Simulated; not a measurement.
# Bi2Se3 (Paraguanajuatite): the dielectric response by several routes, part 2 of 2

How strongly does Bi2Se3 (Paraguanajuatite) screen? Routes: perturbation theory, a sum over states and the RPA step of G0W0.

Linear response on PBE, plane waves, PAW. Known limits of the many-body steps: not at the basis limit; mesh may overstate the screening; no spin-orbit coupling.

So far. Step 2 (Response to a homogeneous field): One over ε∞ averages 0.05, well under the quarter of exact exchange in PBE0, which by this rule of thumb may open the gap too far. Step 3 (Independent-particle spectrum): The sum gives ε∞ = 24.37 and 22.73 without local fields.

## Step 3: Independent-particle spectrum (continued)

Level of this step: independent-particle optics on PBE, plane waves, PAW.

Independent particles, no local fields, Gaussian width 0.2 eV. ε₂ against photon energy; read off at these points:

```tsv
photon energy (eV)	xx=yy	zz
0.00	0	0
0.50	0.763	1.03
1.00	3.57	2.85
1.50	11.8	11.5
2.00	42.5	19.6
2.30	51.1	39.1
2.50	44.4	47.9
3.00	24.6	34.6
3.50	13.5	19.5
4.00	7.42	8.74
4.50	4.86	4.52
5.00	3.45	2.78
5.50	2.94	1.30
6.00	2.98	1.15
6.50	2.89	1.22
7.00	2.64	1.79
7.50	6.22	4.41
8.00	4.42	4.70
8.50	3.19	5.19
9.00	2.89	3.58
9.50	2.31	2.62
10.00	1.92	2.33
10.50	1.54	1.74
11.00	1.44	1.59
11.50	1.49	1.58
12.00	1.43	1.37
12.50	1.21	1.15
13.00	0.928	1.03
13.50	0.819	0.893
14.00	0.731	0.741
14.50	0.734	0.738
15.00	0.640	0.745
15.50	0.557	0.591
16.00	0.495	0.498
16.50	0.531	0.436
17.00	0.465	0.336
17.50	0.289	0.264
18.00	0.267	0.241
18.50	0.256	0.233
19.00	0.238	0.239
19.50	0.215	0.230
20.00	0.202	0.200
20.50	0.173	0.176
21.00	0.153	0.165
21.50	0.133	0.137
22.00	0.130	0.122
22.50	0.127	0.115
23.00	0.122	0.119
23.50	0.124	0.116
24.00	0.168	0.184
24.50	0.340	0.368
25.00	0.440	0.426
```

The loss function has structure finer than the step of the table below, so its rows give means over 1 eV, whole bins alone (the curve runs from 0 to 25 eV). Peaks (eV: height): xx=yy 17.6: 3.47; zz 6.5: 0.811, 17.5: 3.70.

Independent particles, no local fields, Gaussian width 0.2 eV. The loss function by photon energy; means over each step:

```tsv
photon energy (eV)	xx=yy	zz
1	0.00379	0.00507
2	0.0143	0.0136
3	0.0320	0.0263
4	0.0572	0.0378
5	0.134	0.0677
6	0.288	0.373
7	0.293	0.402
8	0.186	0.199
9	0.261	0.217
10	0.340	0.304
11	0.504	0.441
12	0.546	0.513
13	0.692	0.677
14	1.04	0.976
15	1.33	1.17
16	1.89	1.74
17	2.30	2.85
18	3.05	3.08
19	2.00	1.81
20	1.25	1.25
21	0.704	0.731
22	0.407	0.400
23	0.276	0.257
24	0.254	0.263
```

## Step 4: RPA screening from the G0W0 run

Now the one-shot GW correction: screening in the RPA, then the self-energy of the levels asked for.

This step: G0W0 on PBE, plane waves, PAW.

File input.yaml:

```yaml
crystal:
  lattice:
    - [2.0715, 1.1959810826, 9.5453333333]
    - [-2.0715, 1.1959810826, 9.5453333333]
    - [0.0, -2.3919621653, 9.5453333333]
  atoms:
    - { symbol: Bi, position: [0.4008, 0.4008, 0.4008] }
    - { symbol: Bi, position: [0.5992, 0.5992, 0.5992] }
    - { symbol: Se, position: [0.0, 0.0, 0.0] }
    - { symbol: Se, position: [0.2117, 0.2117, 0.2117] }
    - { symbol: Se, position: [0.7883, 0.7883, 0.7883] }
kpoints:
  mp_grid: { grid: [4, 4, 4] }
hamiltonian:
  xc: pbe
scf:
  occupations: { method: fixed }
gw:
  n_empty_bands: 911
  ecut_chi: 200.0
  qp_bands: [v2, c2]
  qp_kpoints: band_edges
  screening: { model: contour_deformation }
```

On the command line:

```bash
$ dft run input.yaml --threads 3 --pin off --max-ram 92160MiB --backend cuda --events-out ev --progress --plain --runs-dir out --devices 1 --max-vram 13GiB  # rebuilt from the run's record
```

Numbers of over 12 decimals in the logs are rounded to 6 here.

Output:

```text
GPUs: using 1 of 1 available (devices: 1).
[...]
GPU FFT provider: cuFFT
GPU libraries: cuBLAS 13.8.2, cuFFT 12.4.0, cuSOLVER 12.3.4
Crystal: 5 atoms, lattice volume = 141.890 Å³
Basis set: ecut = 420 eV, 2743 PW (Γ)
Bands: 47, of which v1, the nominal top of the filled ones, is band 39 counted from 1 (38 counted from 0)
Symmetry: 12 space group operations
[...]
k-points: 13 of 64
[...]
4    39      8.1688   -16.6734     1.2041   -14.9172  0.7116     7.6103     7.6167  root
[...]
12    38      7.6981   -17.0173     1.7519   -14.6664  0.7077     7.1197     7.0990  root
    12    39      8.6222   -15.8052     0.5642   -14.7460  0.7225     8.1432     8.1273  root
    12    40      9.7111   -10.5930    -3.1733   -13.5450  0.7303     9.4947     9.4899  root
    12    41     10.7810   -10.1928    -3.6266   -13.6828  0.7281    10.6470    10.6444  root
[key lines of the parts left out:]
SCF converged after 7 iterations
Free energy (F): -41202.229253 eV
Fermi energy:    9.072591 eV
```

It took 64 s on 1 × NVIDIA H100 80GB HBM3 (shared by 6 runs) with 3 threads of AMD EPYC 7R13 (Zen 3), shared host; peak memory 3.7 GiB.

This step gave:

```yaml
bands_summed: 950
rpa_eps_infinity_on_this_mesh_eigenvalues: 21.12, 21.12, 51.42
plane_waves_in_the_screening_matrix: 923
g0w0_gap_on_the_mesh: 0.5121 eV
k_of_the_valence_top: 0, 0, 0
k_of_the_conduction_bottom: 0, 0, 0
starting_gap_on_the_mesh: 0.2284 eV
least_direct_g0w0_gap_on_the_computed_points: 0.5121 eV
```

The gap on the mesh goes from 0.23 eV to 0.51 eV, a correction of +0.28 eV. Between the two edge states, bare exchange in place of the xc potential would open the gap by 3.49 eV, and correlation takes back 3.21 eV.

Mean over the mesh in bins of 0.25 1/Å. Static inverse dielectric function, diagonal against length of q+G:

```tsv
length of q+G (Å⁻¹)	static inverse dielectric function, diagonal
0.25	0.0767
0.52	0.149
0.97	0.294
1.25	0.386
1.52	0.479
2.01	0.618
2.27	0.679
2.50	0.724
3.01	0.800
3.25	0.831
3.51	0.859
3.99	0.905
4.25	0.922
4.50	0.936
5.00	0.955
5.25	0.962
5.50	0.968
6.00	0.978
6.25	0.981
6.50	0.984
7.00	0.989
7.19	0.991
```

## Step 5: The values together

Times are wall times on 1 × NVIDIA H100 80GB HBM3 (shared by 6 runs) with 3 threads of AMD EPYC 7R13 (Zen 3), shared host, good to a factor of about two.

```tsv
method	mesh	ε∞, low	middle	high	mean	time
perturbation theory (local fields and xc kernel)	6×6×6 (response on 1000 points)	16.71	23.32	23.32	21.12	1.7 min
sum over states (no local fields)	6×6×6	22.73	24.37	24.37	23.83	5.3 min
RPA with local fields, on the GW mesh	4×4×4	21.12	21.12	51.42	31.22	64 s
```

## Step 6: Outcome

| Quantity | Value |
| --- | --- |
| perturbation theory (local fields and xc kernel) | 16.71, 23.32, 23.32 |
| sum over states (no local fields) | 22.73, 24.37, 24.37 |
| RPA with local fields, on the GW mesh | 21.12, 21.12, 51.42 |

**Reading.** Mean Born effective charge: Bi1 5.28, Se3 -4.52, Se4 -3.02 e. The ε₂ (xx=yy) has its highest peak at 2.3 eV. The loss function (xx=yy) has its highest peak at 17.6 eV. The sum without local fields gives 23.83 in the mean against 21.12 by perturbation theory; local fields lower ε∞ and the xc kernel gives part of it back, though the sum also carries the error of its own mesh. The RPA values on the 4×4×4 mesh average 1.48 times those of perturbation theory (means 31.22 and 21.12, which can hide unlike anisotropies). Without the xc kernel RPA should lie a little lower; it lies higher here. Perturbation theory sums its response on a denser mesh of its own, so the coarser sum of the GW run is the likely cause. Ions are clamped, so the lattice part of the static constant is not in these numbers.

[Paths, hosts, dates, memory and timing lines, banners, echoed tables and standing remarks are left out of the program output.]

[Logs are printed without paths, hosts, clocks, repeated set-up lines and the standing remarks that a program may print on its own settings, such as how far it seeks lower states.]

[Runs of the session that timed out or met a known fault of the program may be left out.]

[Cells called generated may have been cut or substituted from an entry of the Crystallography Open Database or the Materials Project.]

[Hosts, paths, dates, database ids (printed as entryN), source tags and the programs' standing remarks are cut or masked in the printed files.]
